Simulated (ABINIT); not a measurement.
Two runs on MgF2 (Sellaite).

```cif
data_structure
_symmetry_space_group_name_H-M 'P 1'
_symmetry_Int_Tables_number 1
_cell_length_a 4.6250
_cell_length_b 4.6250
_cell_length_c 3.0520
_cell_angle_alpha 90.000
_cell_angle_beta 90.000
_cell_angle_gamma 90.000
_cell_volume 65.28
loop_
_atom_site_label
_atom_site_type_symbol
_atom_site_fract_x
_atom_site_fract_y
_atom_site_fract_z
_atom_site_occupancy
Mg1 Mg 0.00000 0.00000 0.00000 1
Mg2 Mg 0.50000 0.50000 0.50000 1
F3 F 0.30300 0.30300 0.00000 1
F4 F 0.19700 0.80300 0.50000 1
F5 F 0.69700 0.69700 0.00000 1
F6 F 0.80300 0.19700 0.50000 1
```

The cell and positions come from the Crystallography Open Database and are kept as given unless a step says otherwise.

The first (ABINIT, G0W0 on PBEsol, norm-conserving files, 2×2×4 mesh, 67 bands, screening to 106.1 eV, Godby-Needs plasmon pole) moved the gap on the mesh from 6.97 eV to 11.37 eV.

Question: What gap does the second give (ABINIT, evGW on PBEsol, norm-conserving files, 2×2×4 mesh, 67 bands, screening to 106.1 eV, Godby-Needs plasmon pole, carried to self-consistency)?

12.95 eV, that is +1.59 eV from the first. Updating W too weakens the screening and widens the gap further.

The 2×2×4 mesh is coarse for this cell, which bears on the long-range parts of exchange and screening.

In the updated screening the q = 0 part is built from Kohn-Sham bands under a rigid shift, the other q from the quasiparticle levels.

Wall times in the study that this comes from, which may hold more runs than are used here (ABINIT, PBEsol, MgF2, 6 atoms, cutoff 38 Ha), all on 8 MPI ranks of Arm Neoverse V1, shared host:

| run | k-mesh | bands | screening cutoff | frequencies | runs | wall time |
| --- | --- | --- | --- | --- | --- | --- |
| SCF | 4×4×6 | – | – | – | 1 | 19 s |
| states at fixed density | 2×2×4 | 73 | – | – | 1 | 15 s |
| screening | 2×2×4 | 67 | 3.9 Ha | plasmon pole | 1 | 13 s |
| G0W0 self-energy | 2×2×4 | 67 | 3.9 Ha | plasmon pole | 1 | 3.1 s |
| screening, one cycle | 2×2×4 | 67 | 3.9 Ha | plasmon pole | 8 | 6.5 to 8.6 s each |
| evGW self-energy, one cycle | 2×2×4 | 67 | 3.9 Ha | plasmon pole | 4 | 36 to 37 s each |

Each time is that of one step. Some steps read the files of earlier runs, which need not all be listed here.

[Paths, hosts, dates, memory and timing lines, banners, echoed tables and standing remarks are left out of the program output.]

[Logs are printed without paths, hosts, clocks, repeated set-up lines and the standing remarks that a program may print on its own settings, such as how far it seeks lower states.]

[Runs of the session that timed out or met a known fault of the program may be left out.]

[Hosts, paths, dates, database ids (printed as entryN), source tags and the programs' standing remarks are cut or masked in the printed files.]

[G0W0 gaps are taken among the corrected bands and points alone; a level outside them can change the order at an edge.]

[Where the unnamed code stands beside ABINIT at settings called matched, ABINIT's density can come from a denser mesh and the files from another edition; pairs whose starting gaps differed by over 0.03 eV were left out, so agreement reads better than it is.]
